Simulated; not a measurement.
## Ca_Zn (+1) in a 54-atom cell of ZnS (F-43m)

Aim: the structure, spin and electronic states of Ca_Zn in ZnS (F-43m) with charge +1. The model is a cell of 54 host atoms with 1 Zn taken out and 1 Ca put in.

Method: plane-wave PAW DFT, r2SCAN; relaxation and single points of a defect supercell at fixed charge in a uniform background.

### Step 1. The starting structure

The cell holds 54 atoms: 26 Zn, 27 S and 1 Ca. Cell: a = 11.435 Å, b = 11.435 Å, c = 11.435 Å, α = 60.0°, β = 60.0°, γ = 60.0°. It derives from ZnS (space group F-43m). Nearest the centre at fractional (0.667, 0.333, 0.667): Ca47 at 0.00 Å, S22 at 2.33 Å, S40 at 2.33 Å, S24 at 2.33 Å, S28 at 2.33 Å, Zn43 at 3.81 Å, Zn35 at 3.81 Å, Zn11 at 3.81 Å. The cell carries charge +1.

Known beforehand: the electronic dielectric constant, 6.09, and the static one, 9.21, computed on the host (DFPT, PBEsol, on the r2SCAN cell), and a cell off the functional's own equilibrium shifts the ionic part.

The cell's shortest repeat is 11.4 Å.

The run is spin-polarised, with the moment locked to 1 μB.

### Step 2. Relaxing the atoms, r2SCAN

Random displacements of about 0.05 Å break the site symmetry at the start, so that the relaxation can reach a distorted minimum if there is one. Forces are taken at one point at (¼, ¼, ¼). The cell holds 1 electron fewer than the neutral one, with a uniform background that keeps it neutral on the whole. The electron count is odd, so at least one spin is unpaired; this run locks the moment at 1 μB.

qp1_M1.relax/input.yaml reads:

```yaml
crystal:
  lattice:
    - [0.0, 8.08548368, 8.08548368]
    - [8.08548368, 0.0, 8.08548368]
    - [8.08548368, 8.08548368, 0.0]
  atoms:
    - { symbol: Zn, position: [0.0, 0.0, 0.0] }
    - { symbol: S, position: [0.25, 0.25, 0.25] }
    - { symbol: Zn, position: [0.0, 0.0, 0.33333333] }
    - { symbol: S, position: [0.25, 0.25, 0.58333333] }
    - { symbol: Zn, position: [0.0, 0.0, 0.66666667] }
    - { symbol: S, position: [0.25, 0.25, 0.91666667] }
    - { symbol: Zn, position: [0.0, 0.33333333, 0.0] }
    - { symbol: S, position: [0.25, 0.58333333, 0.25] }
    - { symbol: Zn, position: [0.0, 0.33333333, 0.33333333] }
    - { symbol: S, position: [0.25, 0.58333333, 0.58333333] }
    - { symbol: Zn, position: [0.0, 0.33333333, 0.66666667] }
    - { symbol: S, position: [0.25, 0.58333333, 0.91666667] }
    - { symbol: Zn, position: [0.0, 0.66666667, 0.0] }
    - { symbol: S, position: [0.25, 0.91666667, 0.25] }
    - { symbol: Zn, position: [0.0, 0.66666667, 0.33333333] }
    - { symbol: S, position: [0.25, 0.91666667, 0.58333333] }
    - { symbol: Zn, position: [0.0, 0.66666667, 0.66666667] }
    - { symbol: S, position: [0.25, 0.91666667, 0.91666667] }
    - { symbol: Zn, position: [0.33333333, 0.0, 0.0] }
    - { symbol: S, position: [0.58333333, 0.25, 0.25] }
    - { symbol: Zn, position: [0.33333333, 0.0, 0.33333333] }
    - { symbol: S, position: [0.58333333, 0.25, 0.58333333] }
    - { symbol: Zn, position: [0.33333333, 0.0, 0.66666667] }
    - { symbol: S, position: [0.58333333, 0.25, 0.91666667] }
    - { symbol: Zn, position: [0.33333333, 0.33333333, 0.0] }
    - { symbol: S, position: [0.58333333, 0.58333333, 0.25] }
    - { symbol: Zn, position: [0.33333333, 0.33333333, 0.33333333] }
    - { symbol: S, position: [0.58333333, 0.58333333, 0.58333333] }
    - { symbol: Zn, position: [0.33333333, 0.33333333, 0.66666667] }
    - { symbol: S, position: [0.58333333, 0.58333333, 0.91666667] }
    - { symbol: Zn, position: [0.33333333, 0.66666667, 0.0] }
    - { symbol: S, position: [0.58333333, 0.91666667, 0.25] }
    - { symbol: Zn, position: [0.33333333, 0.66666667, 0.33333333] }
    - { symbol: S, position: [0.58333333, 0.91666667, 0.58333333] }
    - { symbol: Zn, position: [0.33333333, 0.66666667, 0.66666667] }
    - { symbol: S, position: [0.58333333, 0.91666667, 0.91666667] }
    - { symbol: Zn, position: [0.66666667, 0.0, 0.0] }
    - { symbol: S, position: [0.91666667, 0.25, 0.25] }
    - { symbol: Zn, position: [0.66666667, 0.0, 0.33333333] }
    - { symbol: S, position: [0.91666667, 0.25, 0.58333333] }
    - { symbol: Zn, position: [0.66666667, 0.0, 0.66666667] }
    - { symbol: S, position: [0.91666667, 0.25, 0.91666667] }
    - { symbol: Zn, position: [0.66666667, 0.33333333, 0.0] }
    - { symbol: S, position: [0.91666667, 0.58333333, 0.25] }
    - { symbol: Zn, position: [0.66666667, 0.33333333, 0.33333333] }
    - { symbol: S, position: [0.91666667, 0.58333333, 0.58333333] }
    - { symbol: Ca, position: [0.66666667, 0.33333333, 0.66666667] }
    - { symbol: S, position: [0.91666667, 0.58333333, 0.91666667] }
    - { symbol: Zn, position: [0.66666667, 0.66666667, 0.0] }
    - { symbol: S, position: [0.91666667, 0.91666667, 0.25] }
    - { symbol: Zn, position: [0.66666667, 0.66666667, 0.33333333] }
    - { symbol: S, position: [0.91666667, 0.91666667, 0.58333333] }
    - { symbol: Zn, position: [0.66666667, 0.66666667, 0.66666667] }
    - { symbol: S, position: [0.91666667, 0.91666667, 0.91666667] }
  host:
    repeats: [3, 3, 3]
    atoms:
      - { symbol: Zn, position: [0.0, 0.0, 0.0] }
      - { symbol: S, position: [0.75, 0.75, 0.75] }
total_charge: 1
basis:
  ecutwfc: 500
  xc_grid: 2
hamiltonian:
  xc: r2scan
  pseudopotentials: { kind: paw, paw: { folder: soft_1 } }
kpoints:
  mp_grid: { grid: [1, 1, 1], shift: [0.25, 0.25, 0.25] }
magnetization:
  spin_polarized: true
  initial_magnetization: 1
  spin_locking: { lock_magnetization: hard }
scf:
  occupations: { method: fixed }
  max_iter: 80
output:
  forces: true
  charged_corrections:
    epsilon: 6.09
    static_epsilon: 9.21
    defect_position: [0.666667, 0.333333, 0.666667]
relax:
  f_tol: 0.02
  max_steps: 80
  random_displacement: { amplitude: 0.05, seed: 2307 }
checkpoint:
  write: "../qp1_M1.relax.run"
  compress: false
  write_wavefunctions: true
  write_every: 100000
```

On the command line:

```console
> dft run input.yaml --threads 4 --pin off --max-ram 15073MiB --backend cpu --events-out ev --progress --plain --runs-dir out
```

Numbers of over 12 decimals in the logs are rounded to 6 here.

The program printed:

```text
[... repeated set-up lines and file paths are left out, and long positions are rounded to six places ...]
Warning: This run holds its total moment fixed (magnetization.spin_locking.lock_magnetization: hard) and mixes its density by anderson or broyden (scf.mixing.algorithm, typed or taken by auto). [...]
Engine: dft, aarch64-unknown-linux-gnu
Pseudopotentials: kind: paw
Pseudopotential: Zn, paw, valence charge 12, recommended cutoff 500 eV (meta_gga), soft_1/Zn.paw
Pseudopotential: S, paw, valence charge 6, recommended cutoff 500 eV (meta_gga), soft_1/S.paw
Pseudopotential: Ca, paw, valence charge 10, recommended cutoff 500 eV (meta_gga), soft_1/Ca.paw
Functional definition: r2SCAN
  parameter k0 = 0.174
  parameter k1 = 0.065
  parameter a1 = 4.9479
  exchange = r2scan_x(k0 = k0, k1 = k1, a1 = a1)
  correlation = r2scan_c
Crystal: 54 atoms, lattice volume = 1057.178 Å³
Basis set: ecut = 500 eV, 26813 PW (Γ), exchange–correlation on 180×180×180 points (8 copies of the dense FFT grid, shifted against one another)
Bands: 296, of which v1, the nominal top of the filled ones, is band 242 counted from 1 (241 counted from 0)
Symmetry: 1 space group operations
k-points: 1
Non-local potential: Zn, projectors of the file, l = 0: 2, l = 1: 2, l = 2: 3, l = 3: 1
Non-local potential: S, projectors of the file, l = 0: 2, l = 1: 2, l = 2: 1
Non-local potential: Ca, projectors of the file, l = 0: 3, l = 1: 2, l = 2: 2
PAW form: soft (Blöchl's): semilocal exchange-correlation on the pseudo side does not see the compensation charge
PAW frozen core: Zn, regenerated for the run's functional (the file was generated under x = pbe(κ = 0.804, μ = 0.219515), c = pbe(β = 0.066725))
PAW frozen core: S, regenerated for the run's functional (the file was generated under x = pbe(κ = 0.804, μ = 0.219515), c = pbe(β = 0.066725))
PAW frozen core: Ca, regenerated for the run's functional (the file was generated under x = pbe(κ = 0.804, μ = 0.219515), c = pbe(β = 0.066725))
PAW one-centre angular grid: Zn, 590 points (default); XC on 160 Gauss nodes
PAW one-centre angular grid: S, 302 points (default); XC on 160 Gauss nodes
PAW one-centre angular grid: Ca, 302 points (default); XC on 160 Gauss nodes
Initial density: superposition of atomic densities (chi_scale 0.1, normalization cell, long waves kept (reshape's long-wave potential 0.10 eV rms))
Starting moments: Σ|m| = 1 μB on 54 of 54 sites
Initial wavefunctions: pseudopotential atomic-orbital guess
Functional: x = r2scan, c = r2scan; τ floored in thin density (d = 2e-4 eV/Å³)
SCF iter   1: F=—  HF=-112809.215817 eV  |F-HF|=—  |Δ(HF+E_count)|=         —  Δρ=3.19e-2 (↑3.06e-2 ↓3.19e-2)  dr2=4.00e1  dr2_τ=1.93e-1  dr2_m=2.08e-2  M=1.000 μB ∫|m|=1.032 μB  β_m=1.20  ethr=3.10e-3  ⟨swp⟩=8.0  Hψ=2182  notcnv=0  defer=100
preconditioner: auto → Resta (q_TF=auto, 2.394 Å⁻¹)  ε∞=5.6  [insulator: Δε(μ)=0.024 eV  Ē_g=11.663 eV  n_scr=258 (ndim 8)  ℏωp=24.9 eV  f_vac=0.000  ε∞_Penn≈5.6]
spin=Collinear: Resta preconditioning applied to the charge; magnetization (m = ρ↑ − ρ↓) channel mixes plain (no charge-response kernel on spin).
SCF iter   2: F=—  HF=-112803.458367 eV  |F-HF|=—  |Δ(HF+E_count)|=    5.76e0  Δρ=1.76e-2 (↑1.76e-2 ↓1.71e-2)  dr2=1.40e1  dr2_τ=2.65e-2  dr2_m=1.35e-3  M=1.000 μB ∫|m|=1.209 μB  β_m=1.20  ethr=3.10e-3  ⟨swp⟩=4.0  Hψ=1157  notcnv=0  defer=104  κ⁻¹=1.0e0(r=1)
SCF iter   3: F=—  HF=-112801.673446 eV  |F-HF|=—  |Δ(HF+E_count)|=    1.78e0  Δρ=6.33e-3 (↑6.17e-3 ↓6.33e-3)  dr2=2.14e0  dr2_τ=5.45e-3  dr2_m=2.97e-3  M=1.000 μB ∫|m|=1.241 μB  β_m=1.20  ethr=2.90e-3  ⟨swp⟩=3.0  Hψ=1646  notcnv=0  defer=105  κ⁻¹=3.3e-2(r=2)
SCF iter   4: F=—  HF=-112801.475287 eV  |F-HF|=—  |Δ(HF+E_count)|=   1.98e-1  Δρ=3.20e-3 (↑2.88e-3 ↓3.20e-3)  dr2=4.05e-1  dr2_τ=2.78e-3  dr2_m=1.64e-3  M=1.000 μB ∫|m|=1.201 μB  β_m=1.20  ethr=4.44e-4  ⟨swp⟩=3.5  Hψ=1643  notcnv=0  defer=104  κ⁻¹=1.1e-2(r=3)
SCF iter   5: F=—  HF=-112801.525203 eV  |F-HF|=—  |Δ(HF+E_count)|=   4.99e-2  Δρ=1.70e-3 (↑1.70e-3 ↓1.59e-3)  dr2=1.30e-1  dr2_τ=7.18e-4  dr2_m=3.72e-4  M=1.000 μB ∫|m|=1.198 μB  β_m=1.20  ethr=8.38e-5  ⟨swp⟩=3.5  Hψ=977  notcnv=0  defer=105  κ⁻¹=2.5e-3(r=4)
SCF iter   6: F=—  HF=-112801.531584 eV  |F-HF|=—  |Δ(HF+E_count)|=   6.38e-3  Δρ=7.61e-4 (↑6.15e-4 ↓7.61e-4)  dr2=1.86e-2  dr2_τ=1.10e-4  dr2_m=2.59e-4  M=1.000 μB ∫|m|=1.200 μB  β_m=1.20  ethr=2.69e-5  ⟨swp⟩=3.0  Hψ=980  notcnv=0  defer=105  κ⁻¹=5.6e-4(r=5)
SCF iter   7: F=—  HF=-112801.531936 eV  |F-HF|=—  |Δ(HF+E_count)|=   3.53e-4  Δρ=5.58e-4 (↑5.58e-4 ↓5.19e-4)  dr2=8.96e-3  dr2_τ=4.23e-5  dr2_m=2.09e-5  M=1.000 μB ∫|m|=1.198 μB  β_m=1.20  ethr=3.85e-6  ⟨swp⟩=2.0  Hψ=511  notcnv=0  defer=105  κ⁻¹=1.0e-4(r=6)
SCF iter   8: F=—  HF=-112801.533585 eV  |F-HF|=—  |Δ(HF+E_count)|=   1.65e-3  Δρ=2.05e-4 (↑1.72e-4 ↓2.05e-4)  dr2=1.23e-3  dr2_τ=7.55e-6  dr2_m=2.10e-5  M=1.000 μB ∫|m|=1.199 μB  β_m=1.20  ethr=1.86e-6  ⟨swp⟩=2.0  Hψ=1079  notcnv=0  defer=105  κ⁻¹=1.5e-5(r=7)
SCF iter   9: F=—  HF=-112801.534231 eV  |F-HF|=—  |Δ(HF+E_count)|=   6.46e-4  Δρ=1.67e-4 (↑1.33e-4 ↓1.67e-4)  dr2=7.17e-4  dr2_τ=3.62e-6  dr2_m=7.50e-6  M=1.000 μB ∫|m|=1.200 μB  β_m=1.20  ethr=2.55e-7  ⟨swp⟩=2.0  Hψ=940  notcnv=0  defer=105  κ⁻¹=4.4e-6(r=8)
SCF iter  10: F=—  HF=-112801.534553 eV  |F-HF|=—  |Δ(HF+E_count)|=   3.22e-4  Δρ=8.21e-5 (↑8.16e-5 ↓8.21e-5)  dr2=2.48e-4  dr2_τ=4.50e-7  dr2_m=4.55e-7  M=1.000 μB ∫|m|=1.201 μB  β_m=1.20  ethr=1.48e-7  ⟨swp⟩=2.0  Hψ=972  notcnv=0  defer=105  κ⁻¹=2.2e-6(r=8)
SCF iter  11: F=—  HF=-112801.534511 eV  |F-HF|=—  |Δ(HF+E_count)|=   4.22e-5  Δρ=3.42e-5 (↑3.42e-5 ↓3.06e-5)  dr2=2.11e-5  dr2_τ=2.58e-7  dr2_m=6.00e-6  M=1.000 μB ∫|m|=1.200 μB  β_m=1.20  ethr=5.14e-8  ⟨swp⟩=2.5  Hψ=967  notcnv=0  defer=105  κ⁻¹=5.8e-6(r=8)
SCF iter  12: F=—  HF=-112801.534533 eV  |F-HF|=—  |Δ(HF+E_count)|=   2.23e-5  Δρ=5.45e-5 (↑1.38e-5 ↓5.45e-5)  dr2=2.58e-5  dr2_τ=1.53e-7  dr2_m=6.68e-6  M=1.000 μB ∫|m|=1.200 μB  β_m=1.20  ethr=2.07e-9  ⟨swp⟩=4.0  Hψ=2024  notcnv=0  κ⁻¹=1.8e-5(r=8)
SCF iter  13: F=—  HF=-112801.534546 eV  |F-HF|=—  |Δ(HF+E_count)|=   1.25e-5  Δρ=4.61e-5 (↑1.45e-5 ↓4.61e-5)  dr2=2.28e-5  dr2_τ=1.10e-7  dr2_m=4.24e-6  M=1.000 μB ∫|m|=1.200 μB  β_m=1.20  ethr=4.37e-9  ⟨swp⟩=2.0  Hψ=944  notcnv=0  defer=105  κ⁻¹=3.8e-6(r=8)
SCF iter  14: F=—  HF=-112801.534555 eV  |F-HF|=—  |Δ(HF+E_count)|=   9.17e-6  Δρ=3.68e-5 (↑1.45e-5 ↓3.68e-5)  dr2=1.78e-5  dr2_τ=6.42e-8  dr2_m=2.23e-6  M=1.000 μB ∫|m|=1.200 μB  β_m=1.20  ethr=4.37e-9  ⟨swp⟩=2.0  Hψ=966  notcnv=0  defer=105  κ⁻¹=4.1e-5(r=8)
[...]
SCF iter   5: F=—  HF=-112803.858284 eV  |F-HF|=—  |Δ(HF+E_count)|=   5.02e-7  Δρ=2.04e-5 (↑1.28e-5 ↓2.04e-5)  dr2=8.16e-6  dr2_τ=2.49e-8  dr2_m=2.11e-7  M=1.000 μB ∫|m|=1.202 μB  β_m=1.20  ethr=2.31e-9  ⟨swp⟩=1.5  Hψ=734  notcnv=0  defer=99  κ⁻¹=2.9e-4(r=4)
SCF iter   6: F=—  HF=-112803.858281 eV  |F-HF|=—  |Δ(HF+E_count)|=   3.66e-6  Δρ=6.08e-6 (↑4.86e-6 ↓6.08e-6)  dr2=2.45e-7  dr2_τ=4.99e-9  dr2_m=2.31e-7  M=1.000 μB ∫|m|=1.202 μB  β_m=1.20  ethr=1.69e-9  ⟨swp⟩=3.0  Hψ=1244  notcnv=0  defer=99  κ⁻¹=2.0e-4(r=5)
SCF iter   7: F=—  HF=-112803.858282 eV  |F-HF|=—  |Δ(HF+E_count)|=   1.65e-6  Δρ=6.10e-6 (↑2.22e-6 ↓6.10e-6)  dr2=2.32e-7  dr2_τ=2.31e-9  dr2_m=1.18e-7  M=1.000 μB ∫|m|=1.202 μB  β_m=1.20  ethr=5.08e-11  ⟨swp⟩=3.0  Hψ=1454  notcnv=0  defer=99  κ⁻¹=9.8e-5(r=6)
SCF iter   8: F=—  HF=-112803.858283 eV  |F-HF|=—  |Δ(HF+E_count)|=   7.02e-7  Δρ=4.59e-6 (↑1.47e-6 ↓4.59e-6)  dr2=2.02e-7  dr2_τ=1.69e-9  dr2_m=4.21e-8  M=1.000 μB ∫|m|=1.202 μB  β_m=1.20  ethr=4.79e-11  ⟨swp⟩=3.0  Hψ=1446  notcnv=0  defer=99  κ⁻¹=9.7e-5(r=7)
SCF iter   9: F=—  HF=-112803.858283 eV  |F-HF|=—  |Δ(HF+E_count)|=   1.88e-7  Δρ=1.05e-6 (↑6.30e-7 ↓1.05e-6)  dr2=2.57e-8  dr2_τ=2.29e-10  dr2_m=1.88e-9  M=1.000 μB ∫|m|=1.202 μB  β_m=1.20  ethr=2.07e-11  ⟨swp⟩=2.0  Hψ=2240  notcnv=0  κ⁻¹=7.7e-5(r=8)
SCF iter  10: F=-112803.858283 eV  HF=-112803.858283 eV  |F-HF|=6.27e-9  |Δ(HF+E_count)|=   8.86e-9  Δρ=4.03e-7 (↑4.02e-7 ↓4.03e-7)  dr2=7.42e-9  dr2_τ=4.47e-11  dr2_m=1.52e-10  M=1.000 μB ∫|m|=1.202 μB  ethr=5.33e-12  ⟨swp⟩=4.0  Hψ=1650  notcnv=0
SCF 9 converged in 10 iterations: F = -112803.858283 eV  dr2 = 7.42e-9
relax step   9: F+E_penalty+E_count = -112803.85828332 eV  Δ(F+E_penalty+E_count) = -6.873e-6 eV  max|allowed force component| = 1.785e-3 eV/Å  Δτ_max = 0.0017 Å  (10 SCF iters, accepted)
NSCF: frozen V_eff on 1 k-points
the band table was solved once a step of the walk had ended and its energy, with any forces and stress, was formed, with the checks that follow a solve (2666 applications of the Hamiltonian). They found nothing against the state; [...]
iter 1 solved again at ethr=1.53e-12 eV; its pass at ethr=3.10e-3 eV (dr2=7.39e-9 eV) is discarded
SCF iter   1: F=—  HF=-112803.858283 eV  |F-HF|=—  |Δ(HF+E_count)|=         —  Δρ=4.02e-7 (↑4.02e-7 ↓4.02e-7)  dr2=7.39e-9  dr2_τ=4.47e-11  dr2_m=1.47e-10  M=1.000 μB ∫|m|=1.202 μB  β_m=1.20  ethr=1.53e-12  ⟨swp⟩=2.0  Hψ=2131  notcnv=0
SCF iter   2: F=-112803.858283 eV  HF=-112803.858283 eV  |F-HF|=8.73e-10  |Δ(HF+E_count)|=   3.55e-9  Δρ=3.50e-7 (↑2.92e-7 ↓3.50e-7)  dr2=4.55e-9  dr2_τ=2.76e-11  dr2_m=1.08e-10  M=1.000 μB ∫|m|=1.202 μB  ethr=1.53e-12  ⟨swp⟩=2.0  Hψ=1083  notcnv=0
SCF 10 converged in 2 iterations: F = -112803.858283 eV  dr2 = 4.55e-9
NSCF: frozen V_eff on 1 k-points
the band table was solved once a step of the walk had ended and its energy, with any forces and stress, was formed, with the checks that follow a solve (1797 applications of the Hamiltonian). They found nothing against the state; [...]
SCF converged after 2 iterations
Stability not checked: this state was not tested for a lower state beside it, because the mixer in use, unlike msr1, does not test its closes by its own steps (another_mixer; see scf.mixing.algorithm and scf.lower_state_search)
Magnetization: 1.0000 μB (242.0000 up, 241.0000 down)
Absolute magnetization: 1.2068 μB (∫|ρ↑−ρ↓|, with the PAW one-centre terms)
Spin contamination: 0.0007 ħ² per cell (⟨S²⟩ above its minimum at these occupations)
Per-site moments (μB) at R_I (Å): [(0.00419747, 0.959205), (0.027186, 0.949211), (0.00396588, 0.959219), [... 51 left out ...]
Free energy (F): -112803.858283 eV
Harris-Foulkes:  -112803.858283 eV  (|F-HF|=8.73e-10)
Internal energy: -112803.858283 eV  (E = F + TS)
E sigma→0 (E₀):  -112803.858283 eV
Fermi energy:    5.629418 (↑ 5.613498, ↓ 5.629418) eV
--- Per-component energies (eV) ---
  E_band       = -157.713666
  E_kinetic    = 6915.702284
  E_local      = -60052.015465  (includes V_loc(G=0)·N_el)
  E_nonlocal   = 22495.527149
  E_hartree    = 22944.297707
  E_xc         = -4211.226609
  E_vxc        = -3917.496055  (∫ρ·V_xc dr)
  E_paw        = -67351.429645  (= ΣΔE_a)
  E_vpaw       = -11679.964508  (= ΣTr[D̂ρ^β])
  E_aug_tail   = 0.001799  (compensation charges beyond the density's cutoff)
  E_vtau       = 191.935786  (kinetic-family band-sum trace: ∫τ·v_τ [+ j·A + Jᵃ·Aᵃ] dr)
  E_ewald      = -33536.783097
  E_core_change = -7.932405  (= ΣΔE_core)
  E_smearing   = -0.000000  (= −TS)
  E_closure    = -0.000000  (closes the sum)
  E_deformation_potential = 12.103726  (in the stress; not in F)
  Σ components = -112803.858283   (vs F -112803.858283, Δ=0.00e0)
--- Forces (eV/Å), atoms counted from 1 ---
  atom   1  Zn    -0.00032911     0.00048643    -0.00091022
  atom   2  S      0.00064676    -0.00101840     0.00007853
  [... 8 atoms left out ...]
  atom  11  Zn    -0.00037755     0.00173994    -0.00082670
  [... 10 atoms left out ...]
  atom  22  S      0.00047043    -0.00035095     0.00098857
  [... 1 atom left out ...]
  atom  24  S     -0.00002259    -0.00069306     0.00052442
  atom  25  Zn    -0.00043542     0.00175179    -0.00106149
  [... 2 atoms left out ...]
  atom  28  S      0.00016201    -0.00124951     0.00072783
  [... 6 atoms left out ...]
  atom  35  Zn    -0.00044965     0.00094360    -0.00086858
  [... 4 atoms left out ...]
  atom  40  S     -0.00037579    -0.00052896     0.00068251
  [... 2 atoms left out ...]
  atom  43  Zn    -0.00043882     0.00141639    -0.00099483
  [... 3 atoms left out ...]
  atom  47  Ca    -0.00010077     0.00093477    -0.00000441
  [... 5 atoms left out ...]
  atom  53  Zn    -0.00021288     0.00149887    -0.00075778
  [... 1 atom left out ...]
  max |Σ_I F_I| component: 2.34e-3 eV/Å
--- Charged-cell corrections in eV (Makov–Payne, q = +1.000 e, ε = 9.210) ---
  F (periodic)     = -112803.858283  (uncorrected; the corrections below are reported, never added to it)
  E_corr1          = +0.221642  (monopole, q²α_M/2εL)
  F Makov-Payne    = -112803.636641  (F + E_corr1; no measured alignment; for a localised charge, not one spread in a band: unchecked)
  no potential alignment in this run, which stands beside a crystal: run the host's input off dft write-host-input, and read the two finished runs by dft place-levels (neither reads a slab, a wire or a sheet, whose cell leaves a vacuum)
--- Band table (eV) ---
  k-point 0 ↑: bands = ["-35.0033", "-15.2515", "-15.2450", "-15.2424", [... 288 left out ...] "12.8671", "12.8745", "12.9643", "12.9724"]
  k-point 0 ↓: bands = ["-34.9979", "-15.2459", "-15.2383", "-15.2352", [... 288 left out ...] "12.8873", "12.8887", "12.9770", "12.9852"]
--- Relaxed structure (9 steps of the walk, 9 accepted, 0 SCFs on fresh bases) ---
  F+E_penalty+E_count = -112803.85828332 eV   max|allowed force component| = 1.785e-3 eV/Å
  atoms:
    - { symbol: Zn, position: [0.000458, -0.000544, -0.000665] }
    - { symbol: S, position: [0.250207, 0.249939, 0.251672] }
    [... 8 atoms left out ...]
    - { symbol: Zn, position: [0.005289, 0.333172, 0.665991] }
    [... 10 atoms left out ...]
    - { symbol: S, position: [0.576299, 0.242813, 0.576251] }
    [... 1 atom left out ...]
    - { symbol: S, position: [0.572727, 0.238192, 0.950140] }
    - { symbol: Zn, position: [0.328251, 0.332755, 0.004615] }
    [... 2 atoms left out ...]
    - { symbol: S, position: [0.573433, 0.615314, 0.571924] }
    [... 6 atoms left out ...]
    - { symbol: Zn, position: [0.328801, 0.671221, 0.665682] }
    [... 4 atoms left out ...]
    - { symbol: S, position: [0.945045, 0.240814, 0.573820] }
    [... 2 atoms left out ...]
    - { symbol: Zn, position: [0.667394, 0.332611, 0.005414] }
    [... 3 atoms left out ...]
    - { symbol: Ca, position: [0.666994, 0.337003, 0.671602] }
    [... 5 atoms left out ...]
    - { symbol: Zn, position: [0.667544, 0.672001, 0.665603] }
    [... 1 atom left out ...]
```

Wall time 13 min (4 threads of Arm Neoverse V1, shared host); peak memory 4.9 GiB; 53 min of CPU time.

The steps of the relaxation:

| step | energy less that of the first step (eV) | largest force component (eV/Å) |
| --- | --- | --- |
| 1 | 0.0000 | 2.9065 |
| 2 | -1.9133 | 0.9035 |
| 3 | -2.3174 | 0.1193 |
| 4 | -2.3187 | 0.0667 |
| 5 | -2.3236 | 0.0093 |
| 6 | -2.3237 | 0.0045 |
| 7 | -2.3237 | 0.0021 |
| 8 | -2.3237 | 0.0023 |
| 9 | -2.3237 | 0.0018 |

The atoms that moved most (Å, from the sites as typed, ahead of the random displacement, the mean shift of all atoms taken out):

| atom | dx | dy | dz | length |
| --- | --- | --- | --- | --- |
| S24 | 0.174 | 0.180 | -0.186 | 0.312 |
| S28 | 0.165 | -0.177 | 0.173 | 0.298 |
| S40 | -0.153 | 0.148 | 0.150 | 0.260 |
| S22 | -0.117 | -0.119 | -0.120 | 0.206 |
| Ca47 | 0.068 | 0.038 | 0.027 | 0.082 |
| Zn37 | -0.020 | 0.037 | -0.047 | 0.063 |
| Zn51 | -0.022 | -0.044 | 0.036 | 0.061 |
| Zn25 | 0.031 | -0.009 | -0.051 | 0.060 |

The largest force component ends at 0.0018 eV/Å, within the tolerance of 0.02 eV/Å. The energy fell by 2.32 eV, counted from the randomly displaced start.

Neighbours of Ca47 at the end:

| atom | distance (Å) |
| --- | --- |
| S40 | 2.597 |
| S28 | 2.600 |
| S24 | 2.602 |
| S22 | 2.617 |
| Zn43 | 3.794 |
| Zn53 | 3.800 |
| Zn11 | 3.815 |
| Zn25 | 3.842 |
| Zn35 | 3.846 |
| Zn37 | 3.865 |
| Zn51 | 3.877 |
| Zn5 | 3.880 |
| Zn9 | 3.888 |
| Zn29 | 3.892 |

[end of part 1 of 2]

[Logs are printed without paths, hosts, clocks, repeated set-up lines and the standing remarks that a program may print on its own settings, such as how far it seeks lower states.]

[Hosts, paths, dates, database ids (printed as entryN), source tags and the programs' standing remarks are cut or masked in the printed files.]

[A defect's name tells the site on which it was built; relaxed atoms can leave that site.]

[For some hosts the program warned that the k-mesh of the response run may be too coarse for force constants and the static dielectric constant; such warnings are not shown here.]
